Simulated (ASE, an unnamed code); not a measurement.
# H15W3C3S4N3 (P-1) (56 atoms): geometry optimisation

Wanted: the relaxed structure of H15W3C3S4N3 (P-1) (56 atoms) and its electronic structure.

Calculated with the unnamed code; Kohn-Sham DFT, PBE+D4, PAW (set soft_2), plane waves.

## 1. Set-up

The cell holds 56 atoms: 30 H, 6 W, 6 C, 8 S and 6 N. Its edges and angles: a = 9.085 Å, b = 9.160 Å, c = 9.566 Å, α = 103.7°, β = 116.6°, γ = 106.3°. It derives from H15W3C3S4N3 (P-1), repeated 1×1×1. H15W3C3S4N3, space group P-1, structure from the Crystallography Open Database, 1 x 1 x 1 conventional cells; positions as listed.

What the set-up can't give: The main run has no spin polarisation, so moments on W can't form in it, and no Hubbard term. Spin–orbit coupling is left out, which matters for the levels of the heavy elements.

## 2. Single point at the start

The forces at the start show how far the geometry lies from a minimum of this functional.

Input file input.yaml:

```yaml
crystal:
  lattice:
    - [9.0847, 0.0, 0.0]
    - [-2.56559, 8.79358, 0.0]
    - [-4.28655, -3.61609, 7.74969]
  atoms:
    - { symbol: H, position: [0.009, 0.5026, 0.35] }
    - { symbol: H, position: [0.991, 0.4974, 0.65] }
    - { symbol: H, position: [0.846, 0.454, 0.315] }
    - { symbol: H, position: [0.154, 0.546, 0.685] }
    [... 46 atom lines left out ...]
    - { symbol: "N", position: [0.9158, 0.5077, 0.2976] }
    - { symbol: "N", position: [0.0842, 0.4923, 0.7024] }
    - { symbol: "N", position: [0.7514, 0.9588, 0.9957] }
    - { symbol: "N", position: [0.2486, 0.0412, 0.0043] }
    - { symbol: "N", position: [0.4802, 0.805, 0.4117] }
    - { symbol: "N", position: [0.5198, 0.195, 0.5883] }
kpoints:
  mp_grid: { grid: [2, 2, 2] }
hamiltonian:
  xc: pbe
  dispersion: d4
scf:
  occupations: { method: gaussian, width: 0.05 }
output:
  forces: true
  stress: true
  populations: true
  dos:
    method: { smearing: { sigma: 0.15 } }
    de: 0.1
    projected: { site_lists: { C: [C], H: [H], "N": ["N"], S: [S], W: [W] } }
  eigenvalues: true
```

Command:

```sh
dft run input.yaml --threads 4 --pin off --max-ram 8192MiB --backend cpu --events-out ev --progress --plain --runs-dir out
```

It took 33 s on 4 threads of Arm Neoverse V1, shared host; peak memory 2.4 GiB; 2.2 min of CPU time.

Read from the output:

- free energy: -73808.1369 eV
- free energy per atom: -1318.0024 eV/atom
- SCF cycles: 11
- pressure: 25.28 GPa
- r.m.s. force component: 7.39 eV/Å
- longest force: 29.39 eV/Å
- Fermi energy: 5.347 eV
- gap (highest filled to lowest empty level): 0.5843 eV
- spilling of the projection: 0.01141

The r.m.s. force component of 7.4 eV/Å and the pressure of 25 GPa set the starting point.

Length of the force by element:

```tsv
element	coordination	atoms	mean length of the force (eV/Å)	spread	least	most
C	all	6	4.61	0.0578	4.53	4.67
H	all	30	11.2	8.03	5.15	26.7
N	all	6	22.9	5.62	15.7	29.4
S	all	8	0.311	0.0533	0.223	0.365
W	all	6	0.266	0.078	0.173	0.364
```

## 3. Cell and atoms relaxed

The cell is relaxed with the atoms, since the starting lattice needn't suit this functional.

input.yaml, the sections that differ from step 2:

```yaml
output:
  forces: true
relax:
  f_tol: 0.05
  max_steps: 136
  cell: {}
# crystal, kpoints, hamiltonian, scf: as in step 2
```

Run time: 3.5 min. Hardware: 4 threads; peak memory 2.5 GiB.

The steps of the relaxation:

```tsv
step	energy less that of the first step (eV)	largest force component (eV/Å)	pressure (GPa)	volume (Å³)
1	0.0000	27.9982	25.28	619.10
2	-25.6724	1.9047	3.80	636.23
3	-26.4894	1.1694	0.78	630.67
4	-26.7283	0.5570	1.18	596.09
5	-26.7571	0.1343	-0.23	618.33
6	-26.7719	0.0816	-0.13	615.87
7	-26.7828	0.1044	0.02	612.31
8	-26.7914	0.0233	0.00	612.78
9	-26.7805	0.0233	-0.08	612.78
10	-26.7863	0.0584	0.01	610.19
11	-26.7873	0.0319	-0.03	610.20
12	-26.7831	0.0317	-0.03	610.20
```

```tsv
cell as run	before	after	change
a (Å)	9.085	9.027	-0.6 %
b (Å)	9.160	9.116	-0.5 %
c (Å)	9.566	9.500	-0.7 %
α (°)	103.73	103.48	-0.2 %
β (°)	116.62	116.68	+0.0 %
γ (°)	106.26	106.09	-0.2 %
volume (Å³/atom)	11.06	10.90	-1.4 %
```

The atoms that moved most (Å, as changes of fractional coordinates times the final cell):

```tsv
atom	dx	dy	dz	length
H7	0.136	0.260	-0.087	0.306
H8	-0.136	-0.260	0.087	0.306
H1	0.127	-0.234	0.123	0.294
H2	-0.127	0.234	-0.123	0.294
H4	0.223	0.180	-0.006	0.286
H3	-0.223	-0.180	0.006	0.286
H5	-0.233	0.094	-0.136	0.286
H6	0.233	-0.094	0.136	0.286
```

The relaxation changed the energy by -478 meV/atom, and atoms moved by 0.16 Å r.m.s., 0.31 Å at most.

## 4. Local order after relaxation

Bonds before and after, by the cutoffs listed below:

```tsv
pair	bonds before	bonds after	mean before (Å)	mean after (Å)	spread before (Å)	spread after (Å)
H-C	18	18	0.980	1.095	0.000	0.002
H-N	12	12	0.798	1.028	0.031	0.001
S-W	24	24	2.462	2.473	0.015	0.015
C-N	6	6	1.478	1.479	0.002	0.001
N-W	6	6	2.278	2.293	0.011	0.005
```

Density 4.21 g/cm³, 10.90 Å³ an atom.

g(r), total and by pair (bins of 0.2 Å):

```tsv
r (Å)	total	H-H	H-S	H-C	H-N	H-W	S-S
1.00	4.18	0.00	0.00	21.00	15.40	0.00	0.00
1.20	0.00	0.00	0.00	0.00	0.00	0.00	0.00
1.40	0.43	0.00	0.00	0.00	0.00	0.00	0.00
1.60	0.35	1.23	0.00	0.00	0.00	0.00	0.00
1.80	0.89	3.08	0.00	0.00	0.00	0.00	0.00
2.00	0.45	0.00	0.00	3.94	0.00	0.00	0.00
2.20	1.01	0.76	0.00	0.00	5.40	0.00	0.00
2.40	1.61	3.31	0.34	0.00	0.00	0.00	0.00
2.60	0.61	0.58	1.17	0.00	0.00	0.00	0.00
2.80	0.77	0.48	1.27	0.34	1.40	2.05	0.00
3.00	0.65	0.93	1.35	0.91	0.60	0.00	0.00
3.20	0.98	1.22	1.95	1.82	0.27	0.00	0.00
3.40	1.21	0.92	1.04	1.41	0.00	1.67	5.05
3.60	1.26	1.00	1.41	0.64	0.82	0.84	3.00
3.80	0.90	1.11	0.97	0.75	0.74	0.38	0.00
4.00	0.69	0.64	1.79	0.67	0.50	0.33	0.00
4.20	0.85	0.82	0.68	1.24	1.20	1.37	0.00
4.40	1.25	0.83	1.48	1.53	2.50	0.56	0.00
4.60	1.03	0.81	1.05	0.51	0.38	1.54	0.00
4.80	1.07	1.17	0.71	1.29	0.93	1.51	0.00
5.00	0.98	0.98	0.32	0.86	0.77	1.62	4.96
5.20	1.01	1.24	0.75	0.61	1.20	1.79	0.84
5.40	1.29	1.15	1.59	1.12	1.67	1.58	0.52
5.60	0.86	0.88	0.64	0.96	0.86	1.63	0.25
5.80	0.97	0.94	0.84	1.12	1.12	0.97	0.89
6.00	1.05	0.87	0.73	0.98	1.57	1.43	2.95
6.20	0.81	0.76	0.69	1.27	0.56	0.77	0.40
6.40	1.14	0.90	1.20	0.79	1.11	1.85	0.37
```

Bonds by pair of elements; cutoffs follow the first minimum of g(r), held within bounds set by covalent radii, and pairs that aren't listed don't count as bonded (cutoffs were set anew for this text, so counts can differ from the run's own analysis):

```tsv
pair A-B	cutoff (Å)	bonds	mean length (Å)	spread (Å)	shortest (Å)	B about A	A about B
H-C	1.39	18	1.09	0.002	1.09	0.6	3
H-N	1.32	12	1.03	0.001	1.03	0.4	2
S-W	2.88	24	2.47	0.015	2.45	3	4
C-N	1.88	6	1.48	0.001	1.48	1	1
N-W	2.68	6	2.29	0.005	2.29	1	1
```

How many atoms have how many bonded neighbours:

```tsv
element	mean	1	3	4	5
C	4	0	0	6	0
H	1	30	0	0	0
N	4	0	0	6	0
S	3	0	8	0	0
W	5	0	0	0	6
```

Bond angles, per cent of each kind in bins of 5°:

```tsv
angle (°)	S-W-S	N-W-S	W-S-W	H-C-N	H-C-H
60–65	0.0	0.0	25.0	0.0	0.0
65–70	0.0	0.0	75.0	0.0	0.0
70–75	0.0	0.0	0.0	0.0	0.0
75–80	0.0	0.0	0.0	0.0	0.0
80–85	0.0	0.0	0.0	0.0	0.0
85–90	38.9	8.3	0.0	0.0	0.0
90–95	27.8	58.3	0.0	0.0	0.0
95–100	0.0	33.3	0.0	0.0	0.0
100–105	0.0	0.0	0.0	0.0	0.0
105–110	0.0	0.0	0.0	66.7	100.0
110–115	0.0	0.0	0.0	33.3	0.0
115–120	0.0	0.0	0.0	0.0	0.0
120–125	0.0	0.0	0.0	0.0	0.0
125–130	0.0	0.0	0.0	0.0	0.0
130–135	0.0	0.0	0.0	0.0	0.0
135–140	0.0	0.0	0.0	0.0	0.0
140–145	0.0	0.0	0.0	0.0	0.0
145–150	0.0	0.0	0.0	0.0	0.0
150–155	0.0	0.0	0.0	0.0	0.0
155–160	0.0	0.0	0.0	0.0	0.0
160–165	0.0	0.0	0.0	0.0	0.0
165–170	0.0	0.0	0.0	0.0	0.0
170–175	33.3	0.0	0.0	0.0	0.0
```

Bond angles (no mean is given where the spread exceeds 20°):

```tsv
angle	count	mean (°)	spread (°)
S-W-S	36	-	-
N-W-S	24	93.2	2.5
W-S-W	24	65.2	0.4
H-C-N	18	110	1
H-C-H	18	109	0.5
```

Rings of the network by King's shortest-path rule, up to 12 atoms, one path for each pair of neighbours; H, halogens, alkali and alkaline-earth atoms are left out, and the last column divides by all other atoms, bonded or not:

```tsv
ring size (atoms)	rings	per network atom
4	12	0.462
6	10	0.385
```

Counting bonds as in the table, all C atoms have 4, all H atoms have 1, all N atoms have 4 and all S atoms have 3 bonded neighbours. Rings of 4 atoms are the most common (55 % of those counted); sizes run from 4 to 6.

## 5. Single point at the relaxed geometry

One more single point at the end of the walk gives the fuller output and checks the residual forces.

Input file input.yaml:

```yaml
crystal:
  lattice:
    - [9.02678, 0.01218, 0.00203]
    - [-2.53745, 8.7553, 0.03795]
    - [-4.26234, -3.57356, 7.70123]
  atoms:
    - { symbol: H, position: [0.02502, 0.48239, 0.36609] }
    - { symbol: H, position: [0.97498, 0.51761, 0.63391] }
    - { symbol: H, position: [0.81609, 0.43388, 0.31588] }
    - { symbol: H, position: [0.18391, 0.56612, 0.68412] }
    [... 46 atom lines left out ...]
    - { symbol: "N", position: [0.91218, 0.50295, 0.29826] }
    - { symbol: "N", position: [0.08782, 0.49705, 0.70174] }
    - { symbol: "N", position: [0.75028, 0.95956, 0.99141] }
    - { symbol: "N", position: [0.24972, 0.04044, 0.00859] }
    - { symbol: "N", position: [0.47517, 0.80621, 0.41168] }
    - { symbol: "N", position: [0.52483, 0.19379, 0.58832] }
kpoints:
  mp_grid: { grid: [2, 2, 2] }
hamiltonian:
  xc: pbe
  dispersion: d4
scf:
  occupations: { method: gaussian, width: 0.05 }
output:
  forces: true
  stress: true
  populations: true
  dos:
    method: { smearing: { sigma: 0.1 } }
    de: 0.1
    projected: { site_lists: { C: [C], H: [H], "N": ["N"], S: [S], W: [W] } }
  eigenvalues: true
  write_density: true
  write_potential: true
  volumetric_format: npy
```

The job ended after 31 s (4 threads; peak memory 2.4 GiB).

Read from the output:

```
free energy                                      : -73834.9200 eV
free energy per atom                             : -1318.4807 eV/atom
SCF cycles                                       : 11
pressure                                         : -0.02626 GPa
r.m.s. force component                           : 0.00794 eV/Å
longest force                                    : 0.03853 eV/Å
Fermi energy                                     : 5.501 eV
gap (highest filled to lowest empty level) : 0.5204 eV
spilling of the projection                       : 0.009329
```

Löwdin charges by element (they lack the spilled electrons, 0.036 e an atom on average):

```tsv
element	coordination	atoms	mean charge (e)	spread	least	most
C	all	6	-0.330	0.0044	-0.335	-0.324
H	all	30	0.229	0.0567	0.167	0.308
N	all	6	-0.477	0.002	-0.480	-0.475
S	all	8	-0.411	0.0417	-0.460	-0.349
W	all	6	0.544	0.0026	0.541	0.547
```

Density of states as counts of states in windows of 1 eV (from the Fermi level), total and the larger projections:

```tsv
from (eV)	to (eV)	total	W d	S p	H s	N p	C p	S s
-18	-14	0.0	0.0	0.0	0.0	0.0	0.0	0.0
-14	-13	2.6	0.1	0.0	0.2	0.1	0.0	1.3
-13	-12	25.4	1.4	0.1	4.2	1.9	0.3	11.3
-12	-10	0.0	0.0	0.0	0.0	0.0	0.0	0.0
-10	-9	1.1	0.0	0.0	0.3	0.5	0.2	0.0
-9	-8	11.0	0.1	0.1	3.0	5.9	1.6	0.1
-8	-7	12.0	0.3	0.2	2.3	4.5	4.1	0.0
-7	-6	12.0	0.4	0.3	2.2	4.1	4.6	0.1
-6	-5	16.0	1.5	2.5	4.6	1.3	5.0	0.2
-5	-4	19.7	5.4	7.5	1.5	1.4	1.7	1.0
-4	-3	14.3	2.8	4.6	1.4	3.7	1.1	0.1
-3	-2	17.4	3.0	12.1	0.2	1.0	0.2	0.1
-2	-1	6.6	0.7	5.6	0.0	0.1	0.1	0.0
-1	0	18.0	13.4	3.6	0.2	0.4	0.1	0.1
0	1	4.0	2.5	1.1	0.1	0.0	0.0	0.0
1	2	0.0	0.0	0.0	0.0	0.0	0.0	0.0
2	3	0.3	0.1	0.0	0.0	0.0	0.0	0.0
3	4	30.9	18.4	4.3	2.2	0.6	0.5	0.4
4	5	11.5	3.6	1.4	1.9	0.4	0.5	0.3
```

Between -26 and -18 eV lie 12 more states.

The stored curve holds about 168 of the 216 electrons; the rest, give or take the few that broadening carries across the Fermi level, lie in deeper levels below its range.

The levels nearest the highest filled one (over half full), pooled over k-points and spins:

```tsv
level less the highest filled one (eV)	occupation
-0.0501	2
-0.0338	2
-0.0249	2
-0.0137	2
-0.0045	2
0	2
0.520	0
0.561	0
0.571	0
0.575	0
0.583	0
0.587	0
```

Mean Löwdin charges: C -0.33, H +0.23, N -0.48, S -0.41, W +0.54 e (they miss 0.93 % of the electrons, so they add up to more than the cell's charge). The largest share in the top eV of filled states is W d (75 % of the projected weight), and in the lowest eV of empty states W d (66 % of the projected weight).

1 further run on a deliberately doubtful input is not shown.

## 6. Summary of results

```
energy change in the relaxation                      : -478.3 meV/atom
r.m.s. displacement                                  : 0.158 Å
largest displacement                                 : 0.306 Å
free energy per atom                                 : -1318.4807 eV/atom
density                                              : 4.207 g/cm³
pressure                                             : -0.02626 GPa
r.m.s. force component                               : 0.00794 eV/Å
gap (highest filled to lowest empty level)     : 0.5204 eV
wall time of the 4 DFT runs, those left out included : 10 min
```

Relaxation lowers the energy by 478 meV/atom and moves atoms by 0.16 Å r.m.s.; the r.m.s. force component goes from 7.4 to 0.0079 eV/Å, the pressure goes from 25 to -0.026 GPa, and the gap from 0.584 to 0.520 eV. Displacements are taken in the final cell, so they leave out its strain. By the final cutoffs no bond was broken or made. The cell shrank by 1.4 % in volume. From the first step to the last the energy fell by 26.783 eV, and the largest move was 0.31 Å (H7, with 1 other atom within 2 % of it). The H-N bonds change most in mean length: from 0.798 Å (spread 0.031) to 1.028 Å (spread 0.001). Counting bonds as in the table, all C atoms have 4, all H atoms have 1, all N atoms have 4 and all S atoms have 3 bonded neighbours. The highest filled and lowest empty levels differ by 0.520 eV on the run's k-points; the mesh holds the band edges only if they fold onto it, so the gap at this level can be narrower or closed.

Caveats: Forces of over 1 eV/Å at the start, largest on N, show that the listed positions lie far from a minimum at this level.

[Logs are printed without paths, hosts, clocks, repeated set-up lines and the standing remarks that a program may print on its own settings, such as how far it seeks lower states.]

[Hosts, paths, dates, database ids (printed as entryN), source tags and the programs' standing remarks are cut or masked in the printed files.]
